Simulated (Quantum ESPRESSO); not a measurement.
Computed results, one entry a study. Some values are withheld and marked by numbers in brackets.

## SiC (Moissanite 3C): zone-centre phonons

Symmetry: F-43m, No. 216, cubic system. Conventional cell: a = 4.378 Å, b = 4.378 Å, c = 4.378 Å, α = 90.00°, β = 90.00°, γ = 90.00°. Nearest to Si lie 4 C at 1.90 Å. Nearest to C lie 4 Si at 1.90 Å. Farther neighbours are not listed.

```
CELL_PARAMETERS angstrom
-2.18915 0.00000 2.18915
0.00000 2.18915 2.18915
-2.18915 2.18915 0.00000
ATOMIC_POSITIONS crystal
Si 0.00000 0.00000 0.00000
C 0.25000 0.25000 0.25000
```

| Property | Result |
| --- | --- |
| method | DFT PBE, scalar-relativistic, plane waves, GBRV ultrasoft pseudopotentials |
| program | Quantum ESPRESSO 7.5 |
| settings of one run | cutoff 55 Ry, 12×12×12 k-mesh, fixed occupations, response threshold 1.00e-18, field response on, q point (0, 0, 0) |
| notes | These are harmonic frequencies at zero temperature: anharmonic shifts and linewidths and thermal expansion are left out. |
| space group after relaxation | F-43m |
| volume per atom | 10.5 Å³ |
| gap on the k-mesh | 1.38 eV |
| highest optical zone-centre mode (no LO-TO term) | 776.1 cm⁻¹ |
| highest mode moved by the LO-TO term | [1] |
| mean high-frequency dielectric constant | 6.99 |
| largest Born charge in size (third of the trace) | 2.71 e |
| mean static dielectric constant | 10.4 |
| imaginary optical modes at the zone centre (no q mesh in this session) | none |

**Question.** What are the withheld values?

[1] highest mode moved by the LO-TO term (SiC (Moissanite 3C)): 946.0 cm⁻¹. Along the directions run, the highest mode that the macroscopic field moves lies at 946 cm⁻¹.

Measured cost of this study's runs, whether or not they are used above (PBE, SiC, 2 atoms), on shared hosts:

| program | run | k-mesh | cutoff | hardware | runs | wall time |
| --- | --- | --- | --- | --- | --- | --- |
| Quantum ESPRESSO's pw.x | SCF | 8×8×8 | 55 Ry | 4 MPI ranks of Arm Neoverse V1 | 1 | 2.3 s |
| Quantum ESPRESSO's pw.x | cell relaxation | 10×10×10 | 66 Ry | 4 MPI ranks of Arm Neoverse V1 | 1 | 13 s |
| Quantum ESPRESSO's pw.x | SCF | 12×12×12 | 55 Ry | 4 MPI ranks of Arm Neoverse V1 | 11 | 4.6 to 11 s each |
| Quantum ESPRESSO's ph.x | phonons by linear response | 12×12×12 | 55 Ry | 4 MPI ranks of Arm Neoverse V1 | 10 | 41 to 59 s each |
| Quantum ESPRESSO's dynmat.x | zone-centre modes, IR and Raman | 12×12×12 | 55 Ry | 1 thread of Arm Neoverse V1 | 3 | 0.46 s each |
| Quantum ESPRESSO's dynmat.x | zone-centre modes, IR and Raman (altered settings) | 12×12×12 | 55 Ry | 1 thread of Arm Neoverse V1 | 1 | 0.46 s |

Each time is that of one step. Some steps read the files of earlier runs, which need not all be listed here.

[Host names and launcher messages were left out of these logs when they were recorded.]

[Logs are printed without paths, hosts, clocks, repeated set-up lines and the standing remarks that a program may print on its own settings, such as how far it seeks lower states.]

[Hosts, paths, dates, database ids (printed as entryN), source tags and the programs' standing remarks are cut or masked in the printed files.]
